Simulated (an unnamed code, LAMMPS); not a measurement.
# Gap against volume in amorphous 64SiO2-25Y2O3-11Al2O3 (mol %) (164 atoms)

Density of this cell: 3.46 g/cm³. The cell holds 164 atoms: 28 Si, 22 Y, 10 Al and 104 O. Its edges and angles: a = 12.894 Å, b = 13.091 Å, c = 13.314 Å, α = 90.1°, β = 92.0°, γ = 90.6°. The starting structure: 164 atoms (28 Si, 22 Er, 10 Al, 104 O) placed at random at 4.5 g/cm³, melted at 5000 K for 10 ps at fixed volume with the Morse and Coulomb pair potential with partial charges (Pedone, Malavasi, Menziani, Cormack and Segre, J. Phys. Chem. B 110, 11780 (2006)). Quenched from 5000 K to 300 K at 300 K/ps and fixed volume, held 10 ps at zero pressure, then minimised at fixed cell. Then Er was replaced by Y and the cell scaled by 1.01 (the potential has no terms for the new elements, so the cell is a start for a DFT relaxation).

Calculated with the unnamed code: Kohn-Sham DFT, PBE, PAW (set soft_1), plane waves; cutoff 420 eV, Γ point, fixed occupations. The relaxed cell was scaled evenly and the atoms were relaxed at each volume. The gap is that between the highest filled and the lowest empty Kohn-Sham level on the run's k-points.

| volume (Å³/atom) | gap (eV) |
| --- | --- |
| 12.873 | 3.807 |
| 13.283 | 3.693 |
| 13.694 | 3.711 |
| 14.105 | ? |
| 14.516 | 3.597 |

**Question.** Fit a straight line in ln V to the rows given and interpolate to the withheld row.

Worked fit:

A volume deformation potential makes the spacing linear in u = ln(V/V0), with V0 = 13.694 Å³ the relaxed volume; v is the spacing.

| u = ln(V/V0) | v (eV) |
| --- | --- |
| -0.0618750 | 3.8066 |
| -0.0304590 | 3.6932 |
| 0 | 3.7111 |
| 0.0582691 | 3.5971 |

With n = 4: mean u = -0.00851624, mean v = 3.702, Σ(u − ū)² = 0.0078614, Σ(u − ū)(v − v̄) = -0.012317. Slope b = -0.012317 / 0.0078614 = -1.5667; intercept a = v̄ − b ū = 3.6887.

At the withheld volume u = 0.02956, and v = a + b u.

Prediction at 14.105: 3.642 eV. The run gave 3.666 eV, so the fit is low by 0.024 eV (0.64 % of the value).

The rows follow a line only loosely (correlation 0.93 in size over all rows, under the 0.97 asked here), so the slope of -1.57 eV is a mean trend and no deformation potential. Among the rows given, the largest miss of the fit is at 13.283, by 0.043 eV (21 % of the range of the table).

Limits: The table spans 12 % in volume, wide for a linear law. Semilocal functionals tend to put gaps under measured ones. Only the Γ point is sampled. Defect or tail levels can set the spacing of a disordered cell.

Measured cost of this study's runs, whether or not they are used above (unnamed code, PBE, Y11Al5Si14O52, 164 atoms, k-mesh 1×1×1, cutoff 420 eV), all on 4 threads of Intel Xeon Platinum 8488C (Sapphire Rapids), shared host:

| run | runs | wall time |
| --- | --- | --- |
| SCF and DOS | 1 | 64 s |
| relaxation of atoms | 4 | 5.2 to 8.8 min each |

[Hosts, paths, dates, database ids (printed as entryN), source tags and the programs' standing remarks are cut or masked in the printed files.]
